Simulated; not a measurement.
# HfO2 (Fm-3m): modes against biaxial strain in the (001) plane

Aim: how do the optical modes of HfO2 (Fm-3m) shift and split under this strain?

Method: DFT LDA, scalar-relativistic, plane waves, PAW; PAW set soft_1.

## (1) Starting point

It takes space group Fm-3m (No. 225, cubic). The conventional cell has a = 5.115 Å, b = 5.115 Å, c = 5.115 Å, α = 90.00°, β = 90.00°, γ = 90.00°. O has 4 Hf at 2.21 Å nearest. Nearest to Hf lie 8 O at 2.21 Å. Farther neighbours and most contacts between anions are not listed.

## (2) A rough relaxation first

The start is far from rest, so a relaxation with loose tolerances brings it close first.

Input file input.yaml:

```yaml
crystal:
  lattice:
    - [0.0, 2.5575, 2.5575]
    - [2.5575, 0.0, 2.5575]
    - [2.5575, 2.5575, 0.0]
  atoms:
    - { symbol: O, position: [0.25, 0.25, 0.25] }
    - { symbol: O, position: [0.75, 0.75, 0.75] }
    - { symbol: Hf, position: [0.0, 0.0, 0.0] }
kpoints:
  mp_grid: { grid: [6, 6, 6] }
hamiltonian:
  xc: lda
  pseudopotentials: { kind: paw, paw: { folder: soft_1 }, xc_functional: pbe }
scf:
  occupations: { method: gaussian, width: 0.1 }
output:
  forces: true
  stress: true
  eigenvalues: true
relax:
  adjacent_minimum: "off"
  f_tol: 0.05
  max_steps: 80
  cell: { stress_tol: 0.5 }
```

Command:

```console
> dft run input.yaml --threads 8 --pin off --max-ram 20480MiB --backend cpu --events-out ev --progress --plain --runs-dir out
```

Numbers of over 12 decimals in the logs are rounded to 6 here.

Output:

```text
The last accepted step is kept in <dir> (removed where the run ends without a failure and the disk answers)
Engine: dft, aarch64-unknown-linux-gnu
Pseudopotentials: kind: paw
Pseudopotential: O, paw, valence charge 6, recommended cutoff 420 eV (normal), soft_1/O.paw
Pseudopotential: Hf, paw, valence charge 26, recommended cutoff 420 eV (normal), soft_1/Hf.paw
Functional definition: SPW92
[...]
F+E_penalty+E_count = -16593.62036798 eV   max|allowed force component| = 1.523e-17 eV/Å   (the final SCF, on the basis selected at the relaxed cell)
  cell:  # Å, volume = 31.3312 Å³
    - [0, 2.502162, 2.502162]
    - [2.502162, 0, 2.502162]
    - [2.502162, 2.502162, 0]
  atoms:
    - { symbol: O, position: [0.25, 0.25, 0.25] }
    - { symbol: O, position: [0.750000, 0.75, 0.750000] }
    - { symbol: Hf, position: [0, 0, 0] }
[key lines of the parts left out:]
SCF converged after 5 iterations
Free energy (F): -16593.620368 eV
Fermi energy:    17.022478 eV
P = ⅓ Tr σ = -0.4324 GPa (-4.324 kbar)
```

The job ended after 2.2 s (8 threads of Arm Neoverse N1, shared host; peak memory 0.32 GiB; 9.4 s of CPU time).

Relaxation path:

```csv
step,energy less that of the first step (eV),largest force component (eV/Å),pressure (GPa),volume (Å³)
1,0.0000,0.0000,-16.46,33.46
2,-0.1203,0.0000,5.06,30.80
3,-0.1255,0.0000,-0.50,31.38
4,-0.1258,0.0000,-0.01,31.33
5*,-0.1185,0.0000,-0.43,31.33
```

Relaxation steps marked * repeat the geometry before them on a plane-wave basis chosen anew for their cell, so energy and pressure can jump there.

The run keeps the 48 symmetry operations that it works with, so distortions that break them were not tested.

```csv
"conventional cell, symmetrised",before,after,change
a (Å),5.115,5.004,-2.2 %
b (Å),5.115,5.004,-2.2 %
c (Å),5.115,5.004,-2.2 %
volume (Å³/atom),11.15,10.44,-6.4 %
```

Final coordinates:

```
O Hf
1.0
     0.00000    2.50216    2.50216
     2.50216    0.00000    2.50216
     2.50216    2.50216    0.00000
O Hf
2 1
Cartesian
  1.2511 1.2511 1.2511
  3.7532 3.7532 3.7532
  0.0000 0.0000 0.0000
```

A gap read on the k-mesh alone can miss the band edges.

This step gave:

```yaml
pressure: -0.4324 GPa
gap_on_the_k_mesh: 3.658 eV
volume_per_atom: 10.44 Å³
```

In this step the volume went from 11.15 to 10.44 Å³/atom.

## (3) Bringing the structure to rest

The cell and atoms are relaxed, since residual forces and stress would shift the frequencies.

Input file input.yaml:

```yaml
crystal:
  lattice:
    - [0.0, 2.5021624955, 2.5021624955]
    - [2.5021624955, 0.0, 2.5021624955]
    - [2.5021624955, 2.5021624955, 0.0]
  atoms:
    - { symbol: O, position: [0.25, 0.25, 0.25] }
    - { symbol: O, position: [0.75, 0.75, 0.75] }
    - { symbol: Hf, position: [0.0, 0.0, 0.0] }
kpoints:
  mp_grid: { grid: [8, 8, 8] }
hamiltonian:
  xc: lda
  pseudopotentials: { kind: paw, paw: { folder: soft_1 }, xc_functional: pbe }
scf:
  occupations: { method: gaussian, width: 0.02 }
output:
  forces: true
  stress: true
  eigenvalues: true
  write_density: true
  write_potential: true
  elf: true
  volumetric_format: npy
relax:
  adjacent_minimum: "off"
  f_tol: 0.005
  max_steps: 80
  cell: { stress_tol: 0.05 }
```

Output:

```text
[...]
Crystal: 3 atoms, lattice volume = 31.331 Å³
Basis set: ecut = 420 eV, 609 PW (Γ)
Bands: 23, of which v1, the nominal top of the filled ones, is band 19 counted from 1 (18 counted from 0)
Symmetry: 48 space group operations
[...]
k-points: 29 of 512
[...]
SCF iter   1: F=—  HF=-16594.311456 eV  |F-HF|=—  |Δ(HF+E_count)|=         —  Δρ=9.06e-2  dr2=1.96e0  ethr=3.10e-3  ⟨swp⟩=4.9  Hψ=2561  notcnv=0
[...]
SCF iter   8: F=-16593.620221 eV  HF=-16593.620221 eV  |F-HF|=1.78e-9  |Δ(HF+E_count)|=   3.10e-9  Δρ=2.74e-6  dr2=1.26e-9  ethr=1.29e-10  ⟨swp⟩=6.1  Hψ=4480  notcnv=0
SCF 1 converged in 8 iterations: F = -16593.620221 eV  dr2 = 1.26e-9
[...]
relax step   1: F+E_penalty+E_count = -16593.62022112 eV  Δ(F+E_penalty+E_count) = +0.000e0 eV  max|allowed force component| = 1.542e-18 eV/Å  Δτ_max = 0.0000 Å  P = -0.437 GPa  Ω = 31.331 Å³  (8 SCF iters, dr2 threshold 1.00e-7 eV, accepted)
Crystal: 3 atoms, lattice volume = 31.277 Å³
[...]
SCF iter   4: F=-16593.620564 eV  HF=-16593.620564 eV  |F-HF|=2.90e-8  |Δ(HF+E_count)|=   2.03e-7  Δρ=9.70e-6  dr2=2.50e-8  ethr=7.89e-10  ⟨swp⟩=9.7  Hψ=5173  notcnv=0
SCF 2 converged in 4 iterations: F = -16593.620564 eV  dr2 = 2.50e-8
relax step   2: F+E_penalty+E_count = -16593.62056423 eV  Δ(F+E_penalty+E_count) = -3.431e-4 eV  max|allowed force component| = 1.426e-17 eV/Å  Δτ_max = 0.0000 Å  P = +0.067 GPa  Ω = 31.277 Å³  energy of the carried Pulay correction = +2.803e-4 eV  (4 SCF iters, dr2 threshold 3.00e-7 eV, accepted)
Crystal: 3 atoms, lattice volume = 31.284 Å³
[...]
SCF iter   3: F=-16593.620528 eV  HF=-16593.620528 eV  |F-HF|=7.93e-9  |Δ(HF+E_count)|=   1.85e-8  Δρ=6.27e-6  dr2=8.29e-9  ethr=2.98e-11  ⟨swp⟩=6.8  Hψ=4701  notcnv=0
SCF 3 converged in 3 iterations: F = -16593.620528 eV  dr2 = 8.29e-9
relax step   3: F+E_penalty+E_count = -16593.62052839 eV  Δ(F+E_penalty+E_count) = +3.584e-5 eV  max|allowed force component| = 1.253e-17 eV/Å  Δτ_max = 0.0000 Å  P = +0.001 GPa  Ω = 31.284 Å³  energy of the carried Pulay correction = +2.429e-4 eV  (3 SCF iters, dr2 threshold 1.13e-8 eV, accepted)
[...]
SCF iter   5: F=-16593.620049 eV  HF=-16593.620049 eV  |F-HF|=7.28e-12  |Δ(HF+E_count)|=  2.18e-11  Δρ=7.44e-7  dr2=2.97e-11  ethr=1.00e-12  ⟨swp⟩=5.5  Hψ=4227  notcnv=0
SCF 4 converged in 5 iterations: F = -16593.620049 eV  dr2 = 2.97e-11
relax step   4: F+E_penalty+E_count = -16593.62004869 eV  Δ(F+E_penalty+E_count) = +4.797e-4 eV  max|allowed force component| = 1.156e-17 eV/Å  Δτ_max = 0.0000 Å  P = -0.013 GPa  Ω = 31.284 Å³  stress off target by 1.26e-2 GPa  SCF on the basis re-selected at this cell (its energy is not comparable with the rows above)  (5 SCF iters)
[...]
SCF converged after 5 iterations
Free energy (F): -16593.620049 eV
[...]
Internal energy: -16593.620049 eV  (E = F + TS)
E sigma→0 (E₀):  -16593.620049 eV
Fermi energy:    17.054184 eV
[...]
--- Stress (GPa, compression-positive) ---
       -0.012582       0.000000      -0.000000
        0.000000      -0.012582      -0.000000
       -0.000000      -0.000000      -0.012582
  P = ⅓ Tr σ = -0.0126 GPa (-0.126 kbar)
--- Band table (eV; the first three rows and the last of 29) ---
  k-point 0: bands = [... 15 lower, 9.4984, 14.5752, 14.5752, 14.5752, 18.9876, 18.9876, 21.1473, 26.0852]
  k-point 1: bands = [... 15 lower, 9.9824, 14.1077, 14.2593, 14.2593, 19.3134, 19.3134, 21.7484, 25.3051]
  k-point 2: bands = [... 15 lower, 11.0670, 13.1678, 13.7055, 13.7055, 19.7901, 19.7901, 22.3344, 24.7311]
  k-point 28: bands = [... 15 lower, 12.5098, 12.5098, 13.6786, 14.9985, 20.0072, 20.3672, 22.5849, 22.5849]
--- Relaxed structure (3 steps of the walk, 3 accepted, 1 SCFs on fresh bases) ---
[...]
cell:  # Å, volume = 31.2840 Å³
    - [0, 2.500908, 2.500908]
    - [2.500908, 0, 2.500908]
    - [2.500908, 2.500908, 0]
  atoms:
    - { symbol: O, position: [0.25, 0.25, 0.25] }
    - { symbol: O, position: [0.75, 0.75, 0.75] }
    - { symbol: Hf, position: [0, 0, 0] }
```

It took 2.4 s on 8 threads; peak memory 0.34 GiB; 11 s of CPU time.

Little changed from the start: no atom moved by 0.005 Å and no cell edge by 0.1 %.

Numbers from this step:

```yaml
pressure: -0.01258 GPa
gap_on_the_k_mesh: 3.661 eV
volume_per_atom: 10.43 Å³
```

ELF in the ac plane of a cell with a along [110], b along [-110] and c along [001] of the cube at fractional y = 0.000, with atoms of O and Hf within 0.2 Å of it. It is the smooth field of the valence electrons, not physical close to the nuclei.

Values, 8 rows by 16 columns, each cell a mean:
```
0.80 0.60 0.27 0.48 0.53 0.35 0.45 0.76 0.80 0.60 0.27 0.48 0.53 0.35 0.45 0.76
0.23 0.21 0.63 0.70 0.61 0.74 0.34 0.22 0.23 0.21 0.63 0.70 0.61 0.74 0.34 0.22
0.04 0.22 0.65 0.72 0.69 0.74 0.38 0.07 0.04 0.22 0.65 0.72 0.69 0.74 0.38 0.07
0.02 0.07 0.22 0.34 0.36 0.27 0.11 0.03 0.02 0.07 0.22 0.34 0.36 0.27 0.11 0.03
0.02 0.10 0.34 0.51 0.54 0.43 0.19 0.04 0.02 0.10 0.34 0.51 0.54 0.43 0.19 0.04
0.04 0.23 0.69 0.69 0.60 0.76 0.41 0.07 0.04 0.23 0.69 0.69 0.60 0.76 0.41 0.07
0.41 0.29 0.54 0.72 0.70 0.69 0.30 0.36 0.41 0.29 0.54 0.72 0.70 0.69 0.30 0.36
0.84 0.68 0.27 0.31 0.35 0.21 0.51 0.82 0.84 0.68 0.27 0.31 0.35 0.21 0.51 0.82
```
Columns run along a (7.1 Å), rows up along c (5.0 Å), edges of the conventional cell, whose origin can differ from the input's. Atoms in or near the plane, at fractional coordinates: O at (0.25, 0.25), O at (0.75, 0.25), O at (0.25, 0.75), O at (0.75, 0.75), Hf at (0.00, 0.00), Hf at (0.50, 0.00).

Valence density in the ac plane of a cell with a along [110], b along [-110] and c along [001] of the cube at fractional y = 0.000, with atoms of O and Hf within 0.2 Å of it. It is the smooth field of the valence electrons, not physical close to the nuclei.

Ten steps, logarithmic in the rise over the least value, from '0' (0 e/Å³) to '9' (47 e/Å³), each cell a mean:
```
97311111589731111158
53223321255322332125
11135542111113554211
00135642000013564200
00024431000002443100
00011210000001121000
00000000000000000000
00001100000000110000
00012321000001232100
00135541000013554100
00135642000013564200
32124431123212443112
75212211367521221136
97310001599731000159
```
Columns run along a (7.1 Å), rows up along c (5.0 Å), edges of the conventional cell, whose origin can differ from the input's. Atoms in or near the plane, at fractional coordinates: O at (0.25, 0.25), O at (0.75, 0.25), O at (0.25, 0.75), O at (0.75, 0.75), Hf at (0.00, 0.00), Hf at (0.50, 0.00).

Electrostatic potential energy in the ac plane of a cell with a along [110], b along [-110] and c along [001] of the cube at fractional y = 0.000, with atoms of O and Hf within 0.2 Å of it. With pseudopotentials it is smooth inside the atoms' cores, unlike the true potential.

Ten even steps from '_' (-27 eV) to '@' (20 eV), each cell a mean:
```
--::==##@@@@%%**::----::==##@@@@%%**::--
::--**%%**++####==::::--**%%**++####==::
++**%%++..__--%%##**++**%%++..__--%%##**
%%@@@@++____::%%@@%%%%@@@@++____::%%@@%%
@@@@@@##--::++@@@@@@@@@@@@##--::++@@@@@@
@@@@@@@@%%%%@@@@@@@@@@@@@@@@%%%%@@@@@@@@
@@@@@@@@@@@@@@@@@@@@@@@@@@@@@@@@@@@@@@@@
@@@@@@@@@@@@@@@@@@@@@@@@@@@@@@@@@@@@@@@@
@@@@@@@@**++%%@@@@@@@@@@@@@@**++%%@@@@@@
@@@@@@**..__--%%@@@@@@@@@@**..__--%%@@@@
##%%%%++____::##%%####%%%%++____::##%%##
--++####--::++##**==--++####--::++##**==
::::++%%%%%%%%**--::::::++%%%%%%%%**--::
==::--##@@@@%%++::--==::--##@@@@%%++::--
```
Columns run along a (7.1 Å; values clipped at the 3rd and 97th percentile), rows up along c (5.0 Å), edges of the conventional cell, whose origin can differ from the input's. Atoms in or near the plane, at fractional coordinates: O at (0.25, 0.25), O at (0.75, 0.25), O at (0.25, 0.75), O at (0.75, 0.75), Hf at (0.00, 0.00), Hf at (0.50, 0.00).

In this step the volume went from 10.44 to 10.43 Å³/atom.

## (4) Tight relaxation

Phonons need small forces and stress, so the relaxation is finished with tight tolerances on 8×8×8 k points.

input.yaml, the sections that differ from step 3:

```yaml
crystal:
  lattice:
    - [0.0, 2.5009076383, 2.5009076383]
    - [2.5009076383, 0.0, 2.5009076383]
    - [2.5009076383, 2.5009076383, 0.0]
  atoms:
    - { symbol: O, position: [0.25, 0.25, 0.25] }
    - { symbol: O, position: [0.75, 0.75, 0.75] }
    - { symbol: Hf, position: [0.0, 0.0, 0.0] }
scf:
  occupations: { method: fixed }
output:
  forces: true
  stress: true
  eigenvalues: true
relax:
  adjacent_minimum: "off"
  f_tol: 0.001
  max_steps: 60
  cell: { stress_tol: 0.01 }
# kpoints, hamiltonian: as in step 3
```

Output:

```text
[...]
Crystal: 3 atoms, lattice volume = 31.284 Å³
Basis set: ecut = 420 eV, 609 PW (Γ)
Bands: 23, of which v1, the nominal top of the filled ones, is band 19 counted from 1 (18 counted from 0)
Symmetry: 48 space group operations
[...]
k-points: 29 of 512
[...]
k-point 28: bands = [... 15 lower, 12.5106, 12.5106, 13.6795, 14.9995, 20.0084, 20.3684, 22.5864, 22.5864]
--- Relaxed structure (2 steps of the walk, 2 accepted, 1 SCFs on fresh bases) ---
[...]
cell:  # Å, volume = 31.2825 Å³
    - [0, 2.500866, 2.500866]
    - [2.500866, 0, 2.500866]
    - [2.500866, 2.500866, 0]
  atoms:
    - { symbol: O, position: [0.25, 0.25, 0.25] }
    - { symbol: O, position: [0.75, 0.75, 0.75] }
    - { symbol: Hf, position: [0, 0, 0] }
[key lines of the parts left out:]
SCF converged after 4 iterations
Free energy (F): -16593.620057 eV
Fermi energy:    15.224508 eV
P = ⅓ Tr σ = 0.0014 GPa (0.014 kbar)
```

Wall time 1.7 s (8 threads); peak memory 0.33 GiB; 7.7 s of CPU time.

Little changed from the start: no atom moved by 0.005 Å and no cell edge by 0.1 %.

This step gave:

```yaml
pressure: 0.001431 GPa
```

The forces vanish by symmetry and the pressure is 0.001 GPa, within the tolerances set. The cell now holds 10.43 Å³/atom.

[end of part 1 of 3]

[Logs are printed without paths, hosts, clocks, repeated set-up lines and the standing remarks that a program may print on its own settings, such as how far it seeks lower states.]

[Hosts, paths, dates, database ids (printed as entryN), source tags and the programs' standing remarks are cut or masked in the printed files.]
